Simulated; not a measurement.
## SnSe2: what the settings do to the optical spectrum

Aim: to see which settings the spectrum of SnSe2 depends on, and what each costs.

Method: DFT, PBE, plane-wave PAW, default files, scalar-relativistic, independent-particle optical response without local fields.

Most raw output is cut from this account.

## Step 1: The structure

The structure is trigonal, space group P-3m1 (No. 164). Conventional cell: a = 3.811 Å, b = 3.811 Å, c = 6.136 Å, α = 90.00°, β = 90.00°, γ = 120.00°. Nearest to Sn lie 6 Se at 2.68 Å. Nearest to Se lie 3 Sn at 2.68 Å. Farther neighbours and most contacts between anions are not listed.

## Step 2: Spectrum

The spectrum is a sum over vertical transitions between filled and empty bands at the fixed density, so many empty bands are needed.

input.yaml

```yaml
crystal:
  lattice:
    - [3.811, 0.0, 0.0]
    - [-1.9055, 3.3004228138, 0.0]
    - [0.0, 0.0, 6.136]
  atoms:
    - { symbol: Sn, position: [0.0, 0.0, 0.0] }
    - { symbol: Se, position: [0.6666666667, 0.3333333333, 0.751] }
    - { symbol: Se, position: [0.3333333333, 0.6666666667, 0.249] }
kpoints:
  mp_grid: { grid: [7, 7, 4] }
scf:
  occupations: { method: fixed }
hamiltonian:
  xc: pbe
  pseudopotentials: { kind: paw }
output:
  optics:
    e_range: [0, 22]
    de: 0.05
    sigma: 0.2
    nscf_kmesh: { grid: [12, 12, 5] }
    bands: { spectra_wanted_up_to: 22 }
```

The run is started by

```sh
$ dft run input.yaml --threads 4 --pin off --max-ram 8192MiB --backend cpu --events-out ev --progress --plain --runs-dir out
```

It took 34 s on 4 threads of Intel Xeon Platinum 8488C (Sapphire Rapids), shared host; peak memory 1.3 GiB; 2.2 min of CPU time.

This step gave:

```
electronic dielectric constant ε∞, mean over x, y and z (by symmetry where fewer were run)                                                          : 11.52
absorption onset, first axis (α over 10⁴ cm⁻¹, or the direct gap if that lies higher)                                                               : 1.237 eV
main peak of Im epsilon, first axis                                                                                                                 : 3.877 eV
centre of weight of the strongest loss peak in the window                                                                                           : 17.44 eV
photocurrent from vertical transitions in a film 500 nm thick on a perfect mirror (two passes), AM1.5G, no front reflection, all carriers collected : 39.62 mA/cm²
least direct gap on the mesh                                                                                                                        : 1.104 eV
bands summed                                                                                                                                        : 67
spectra valid up to                                                                                                                                 : 32.58 eV
program's estimate of the k-sum error in Im epsilon                                                                                                 : 0.12 %
electrons in the f-sum                                                                                                                              : 23.82
```

The Im ε by photon energy; read off at these points:

| photon energy (eV) | E ∥ x or y | E ∥ z |
| --- | --- | --- |
| 0.50 | 0 | 0 |
| 1.00 | 0.0277 | 0.163 |
| 1.50 | 2.31 | 5.97 |
| 1.90 | 4.70 | 10.0 |
| 2.00 | 5.25 | 9.82 |
| 2.50 | 6.99 | 6.63 |
| 3.00 | 6.71 | 3.94 |
| 3.50 | 16.5 | 3.33 |
| 3.90 | 18.0 | 4.71 |
| 4.00 | 17.6 | 5.17 |
| 4.50 | 15.3 | 9.31 |
| 5.00 | 16.5 | 16.5 |
| 5.10 | 15.6 | 17.1 |
| 5.50 | 10.7 | 15.3 |
| 6.00 | 8.57 | 13.6 |
| 6.50 | 5.55 | 8.34 |
| 7.00 | 4.09 | 4.72 |
| 7.50 | 2.66 | 3.32 |
| 8.00 | 3.49 | 4.09 |
| 8.50 | 5.21 | 5.69 |
| 9.00 | 3.47 | 4.61 |
| 9.50 | 2.73 | 3.56 |
| 10.00 | 2.09 | 2.71 |
| 10.50 | 1.75 | 1.73 |
| 11.00 | 1.55 | 1.46 |
| 11.50 | 1.28 | 1.37 |
| 12.00 | 1.04 | 1.25 |
| 12.50 | 0.978 | 0.970 |
| 13.00 | 0.929 | 0.767 |
| 13.50 | 0.904 | 0.716 |
| 14.00 | 0.814 | 0.607 |
| 14.50 | 0.611 | 0.510 |
| 15.00 | 0.469 | 0.412 |
| 15.50 | 0.413 | 0.370 |
| 16.00 | 0.386 | 0.398 |
| 16.50 | 0.307 | 0.344 |
| 17.00 | 0.295 | 0.319 |
| 17.50 | 0.295 | 0.308 |
| 18.00 | 0.265 | 0.279 |
| 18.50 | 0.246 | 0.242 |
| 19.00 | 0.209 | 0.215 |
| 19.50 | 0.183 | 0.190 |
| 20.00 | 0.187 | 0.181 |
| 20.50 | 0.177 | 0.177 |
| 21.00 | 0.166 | 0.163 |
| 21.50 | 0.132 | 0.136 |
| 22.00 | 0.139 | 0.138 |

## Step 3: Sum at the mesh points, 10×10×5

How good is the plain sum over mesh points?

Changes to input.yaml since step 2:

```diff
@@ -21,3 +21,4 @@
     sigma: 0.2
-    nscf_kmesh: { grid: [12, 12, 5] }
+    nscf_kmesh: { grid: [10, 10, 5] }
+    kdotp_interpolation: "off"
     bands: { spectra_wanted_up_to: 22 }
```

Wall time 5.2 s (4 threads); peak memory 0.68 GiB.

Read-outs, printed or worked out from the files:

| Item | Value |
| --- | --- |
| electronic dielectric constant ε∞, mean over x, y and z (by symmetry where fewer were run) | 11.72 |
| centre of weight of the strongest loss peak in the window | 17.45 eV |
| spectra valid up to | 32.61 eV |
| electrons in the f-sum | 23.86 |

The sum runs over mesh points 0.20 Å⁻¹ apart with no interpolation, so peaks are partly noise of the mesh and static values carry its error.

The Im ε, E ∥ x or y has structure finer than the step of the table below, so its rows give means over 0.5 eV, whole bins alone (the curve runs from 0 to 22 eV). Peaks (eV: height): base run 3.90: 18.0, 8.45: 5.23; sum at the mesh points, 10×10×5 3.50: 18.2, 4.45: 17.8, 5.05: 16.9, 8.45: 5.69.

The runs together, line E ∥ x or y. Table of Im ε, E ∥ x or y by photon energy; means over each step:

| photon energy (eV) | base run | sum at the mesh points, 10×10×5 |
| --- | --- | --- |
| 0.5 | 0 | 0 |
| 1.0 | 0.125 | 0.229 |
| 1.5 | 2.27 | 2.82 |
| 2.0 | 5.22 | 5.67 |
| 2.5 | 6.73 | 6.26 |
| 3.0 | 7.71 | 8.32 |
| 3.5 | 16.0 | 17.3 |
| 4.0 | 17.4 | 14.9 |
| 4.5 | 15.6 | 16.1 |
| 5.0 | 15.8 | 15.9 |
| 5.5 | 11.2 | 11.9 |
| 6.0 | 8.54 | 8.32 |
| 6.5 | 5.62 | 5.48 |
| 7.0 | 4.15 | 3.85 |
| 7.5 | 2.77 | 3.07 |
| 8.0 | 3.53 | 3.43 |
| 8.5 | 4.87 | 4.97 |
| 9.0 | 3.53 | 3.37 |
| 9.5 | 2.74 | 2.98 |
| 10.0 | 2.11 | 1.92 |
| 10.5 | 1.75 | 1.78 |
| 11.0 | 1.55 | 1.60 |
| 11.5 | 1.28 | 1.22 |
| 12.0 | 1.05 | 1.09 |
| 12.5 | 0.971 | 0.986 |
| 13.0 | 0.935 | 0.913 |
| 13.5 | 0.904 | 0.876 |
| 14.0 | 0.807 | 0.859 |
| 14.5 | 0.615 | 0.574 |
| 15.0 | 0.475 | 0.488 |
| 15.5 | 0.416 | 0.423 |
| 16.0 | 0.378 | 0.357 |
| 16.5 | 0.312 | 0.326 |
| 17.0 | 0.297 | 0.304 |
| 17.5 | 0.294 | 0.295 |
| 18.0 | 0.266 | 0.243 |
| 18.5 | 0.245 | 0.257 |
| 19.0 | 0.209 | 0.213 |
| 19.5 | 0.184 | 0.181 |
| 20.0 | 0.185 | 0.186 |
| 20.5 | 0.178 | 0.179 |
| 21.0 | 0.164 | 0.163 |
| 21.5 | 0.135 | 0.134 |

ε∞ goes from 11.5 to 11.7, the least direct gap stays at 1.10 eV and the centre of weight of the strongest loss peak stays at 17.4 eV, in 15 % of the base run's time.

## Step 4: Norm-conserving files

Norm-conserving potentials need a higher cutoff and treat the core region otherwise than PAW, so they check the potentials.

This step: DFT, PBE, plane waves, norm-conserving files, scalar-relativistic, independent-particle optical response without local fields.

input.yaml, the sections that differ from step 3:

```yaml
hamiltonian:
  xc: pbe
  pseudopotentials: { kind: nc }
output:
  optics:
    e_range: [0, 22]
    de: 0.05
    sigma: 0.2
    nscf_kmesh: { grid: [12, 12, 5] }
    bands: { spectra_wanted_up_to: 22 }
# crystal, kpoints, scf: as in step 3
```

Elapsed: 63 s, on 4 threads; peak memory 2.4 GiB; 4.1 min of CPU time.

This step gave:

```
electronic dielectric constant ε∞, mean over x, y and z (by symmetry where fewer were run)                                                          : 11.55
absorption onset, first axis (α over 10⁴ cm⁻¹, or the direct gap if that lies higher)                                                               : 1.233 eV
main peak of Im epsilon, first axis                                                                                                                 : 3.875 eV
centre of weight of the strongest loss peak in the window                                                                                           : 17.14 eV
photocurrent from vertical transitions in a film 500 nm thick on a perfect mirror (two passes), AM1.5G, no front reflection, all carriers collected : 39.80 mA/cm²
least direct gap on the mesh                                                                                                                        : 1.082 eV
bands summed                                                                                                                                        : 68
spectra valid up to                                                                                                                                 : 33.15 eV
electrons in the f-sum                                                                                                                              : 26.07
```

The runs together, line E ∥ x or y. Im ε, E ∥ x or y against photon energy; read off at these points:

| photon energy (eV) | base run | norm-conserving files |
| --- | --- | --- |
| 0.50 | 0 | 0 |
| 1.00 | 0.0277 | 0.0294 |
| 1.50 | 2.31 | 2.35 |
| 2.00 | 5.25 | 5.33 |
| 2.50 | 6.99 | 7.01 |
| 3.00 | 6.71 | 6.77 |
| 3.50 | 16.5 | 16.5 |
| 3.90 | 18.0 | 18.0 |
| 4.00 | 17.6 | 17.5 |
| 4.50 | 15.3 | 15.2 |
| 5.00 | 16.5 | 16.4 |
| 5.50 | 10.7 | 10.6 |
| 6.00 | 8.57 | 8.44 |
| 6.50 | 5.55 | 5.49 |
| 7.00 | 4.09 | 4.01 |
| 7.50 | 2.66 | 2.62 |
| 8.00 | 3.49 | 3.46 |
| 8.50 | 5.21 | 5.14 |
| 9.00 | 3.47 | 3.42 |
| 9.50 | 2.73 | 2.68 |
| 10.00 | 2.09 | 2.05 |
| 10.50 | 1.75 | 1.71 |
| 11.00 | 1.55 | 1.52 |
| 11.50 | 1.28 | 1.25 |
| 12.00 | 1.04 | 1.01 |
| 12.50 | 0.978 | 0.947 |
| 13.00 | 0.929 | 0.898 |
| 13.50 | 0.904 | 0.879 |
| 14.00 | 0.814 | 0.791 |
| 14.50 | 0.611 | 0.590 |
| 15.00 | 0.469 | 0.450 |
| 15.50 | 0.413 | 0.395 |
| 16.00 | 0.386 | 0.370 |
| 16.50 | 0.307 | 0.292 |
| 17.00 | 0.295 | 0.280 |
| 17.50 | 0.295 | 0.282 |
| 18.00 | 0.265 | 0.252 |
| 18.50 | 0.246 | 0.233 |
| 19.00 | 0.209 | 0.196 |
| 19.50 | 0.183 | 0.170 |
| 20.00 | 0.187 | 0.173 |
| 20.50 | 0.177 | 0.163 |
| 21.00 | 0.166 | 0.152 |
| 21.50 | 0.132 | 0.121 |
| 22.00 | 0.139 | 0.127 |

ε∞ goes from 11.5 to 11.6, the least direct gap goes from 1.10 to 1.08 eV, the onset goes from 1.24 to 1.23 eV and the main peak stays at 3.88 eV, at 1.8 times the base run's time.

## Step 5: All-electron LAPW

An all-electron basis checks the pseudopotential approximation; it sums at mesh points, without interpolation.

This step: DFT, PBE, all-electron LAPW, scalar-relativistic, independent-particle optical response without local fields.

Changes to input.yaml since step 4:

```diff
@@ -15,3 +15,3 @@
   xc: pbe
-  pseudopotentials: { kind: nc }
+  pseudopotentials: { kind: all_electron, lapw: {} }
 output:
```

It took 22 s on 4 threads; peak memory 0.92 GiB; 85 s of CPU time.

This step gave:

| Property | Result |
| --- | --- |
| electronic dielectric constant ε∞, mean over x, y and z (by symmetry where fewer were run) | 11.58 |
| centre of weight of the strongest loss peak in the window | 17.69 eV |
| least direct gap on the mesh | 1.108 eV |
| bands summed | 87 |
| spectra valid up to | 36.89 eV |
| electrons in the f-sum | 26.49 |

The sum runs over mesh points 0.20 Å⁻¹ apart with no interpolation, so peaks are partly noise of the mesh and static values carry its error.

The Im ε, E ∥ x or y has structure finer than the step of the table below, so its rows give means over 0.5 eV, whole bins alone (the curve runs from 0 to 22 eV). Peaks (eV: height): base run 3.90: 18.0, 8.45: 5.23; all-electron LAPW 3.50: 17.6, 4.20: 19.9, 4.90: 18.9, 8.45: 5.17.

The runs together, line E ∥ x or y. The Im ε, E ∥ x or y by photon energy; means over each step:

| photon energy (eV) | base run | all-electron LAPW |
| --- | --- | --- |
| 0.5 | 0 | 0 |
| 1.0 | 0.125 | 0.193 |
| 1.5 | 2.27 | 2.59 |
| 2.0 | 5.22 | 5.17 |
| 2.5 | 6.73 | 6.57 |
| 3.0 | 7.71 | 8.15 |
| 3.5 | 16.0 | 16.3 |
| 4.0 | 17.4 | 16.8 |
| 4.5 | 15.6 | 14.9 |
| 5.0 | 15.8 | 16.8 |
| 5.5 | 11.2 | 11.1 |
| 6.0 | 8.54 | 8.35 |
| 6.5 | 5.62 | 5.44 |
| 7.0 | 4.15 | 4.40 |
| 7.5 | 2.77 | 2.79 |
| 8.0 | 3.53 | 3.42 |
| 8.5 | 4.87 | 4.79 |
| 9.0 | 3.53 | 3.73 |
| 9.5 | 2.74 | 2.55 |
| 10.0 | 2.11 | 2.26 |
| 10.5 | 1.75 | 1.66 |
| 11.0 | 1.55 | 1.56 |
| 11.5 | 1.28 | 1.30 |
| 12.0 | 1.05 | 1.01 |
| 12.5 | 0.971 | 1.02 |
| 13.0 | 0.935 | 0.908 |
| 13.5 | 0.904 | 0.900 |
| 14.0 | 0.807 | 0.832 |
| 14.5 | 0.615 | 0.588 |
| 15.0 | 0.475 | 0.469 |
| 15.5 | 0.416 | 0.441 |
| 16.0 | 0.378 | 0.360 |
| 16.5 | 0.312 | 0.320 |
| 17.0 | 0.297 | 0.295 |
| 17.5 | 0.294 | 0.308 |
| 18.0 | 0.266 | 0.243 |
| 18.5 | 0.245 | 0.246 |
| 19.0 | 0.209 | 0.230 |
| 19.5 | 0.184 | 0.167 |
| 20.0 | 0.185 | 0.187 |
| 20.5 | 0.178 | 0.182 |
| 21.0 | 0.164 | 0.157 |
| 21.5 | 0.135 | 0.143 |

ε∞ goes from 11.5 to 11.6, the least direct gap goes from 1.10 to 1.11 eV and the centre of weight of the strongest loss peak goes from 17.4 to 17.7 eV, in 66 % of the base run's time. This run lacks the estimate for the higher bands; the summed bands alone gave 11.5 in the other. Part of this change is the error of a sum at mesh points without interpolation, not the method.

## Step 6: Runs side by side

Times are for 4 threads of Intel Xeon Platinum 8488C (Sapphire Rapids), shared host. Results by setting:

| no. | run | electronic dielectric constant ε∞, mean over x, y and z (by symmetry where fewer were run) | centre of weight of the strongest loss peak in the window (eV) | least direct gap on the mesh (eV) | time | memory (GiB) |
| --- | --- | --- | --- | --- | --- | --- |
| 1 | spectrum | 11.52 | 17.44 | 1.104 | 34 s | 1.3 |
| 2 | sum at the mesh points, 10×10×5 (k not converged) | 11.72 | 17.45 | 1.104 | 5.2 s | 0.68 |
| 3 | norm-conserving files | 11.55 | 17.14 | 1.082 | 63 s | 2.4 |
| 4 | all-electron LAPW (k not converged) | 11.58 | 17.69 | 1.108 | 22 s | 0.92 |

## Step 7: What came out

| Item | Value |
| --- | --- |
| electronic dielectric constant ε∞, mean over x, y and z (by symmetry where fewer were run) (independent particles) | 11.5 |
| absorption onset, first axis (α over 10⁴ cm⁻¹, or the direct gap if that lies higher) | 1.24 eV |
| main peak of Im epsilon, first axis | 3.88 eV |
| centre of weight of the strongest loss peak in the window, first axis | 17.4 eV |
| photocurrent from vertical transitions in a film 500 nm thick on a perfect mirror (two passes), AM1.5G, no front reflection, all carriers collected | 39.6 mA/cm² |

ε∞ moves most in “sum at the mesh points, 10×10×5” (+2 %). It changes by under 1 % in “all-electron LAPW” and “norm-conserving files”. The absorption coefficient passes 10⁴ cm⁻¹ at 1.24 eV, in the infrared, so it absorbs across the visible. Across the runs of step 6 the electronic dielectric constant ε∞, mean over x, y and z (by symmetry where fewer were run) runs from 11.52 (spectrum) to 11.72 (sum at the mesh points, 10×10×5 (k not converged)), while the wall time spans a factor of 12. Excitons and phonon-assisted transitions are missing, and so are local fields; PBE gaps are as a rule too small, which pulls the onset down and ε∞ up. In the base run ε includes the program's bounded estimate of what the bands above those summed add. Spin-orbit coupling is left out although heavy atoms are present.

[Logs are printed without paths, hosts, clocks, repeated set-up lines and the standing remarks that a program may print on its own settings, such as how far it seeks lower states.]

[Hosts, paths, dates, database ids (printed as entryN), source tags and the programs' standing remarks are cut or masked in the printed files.]
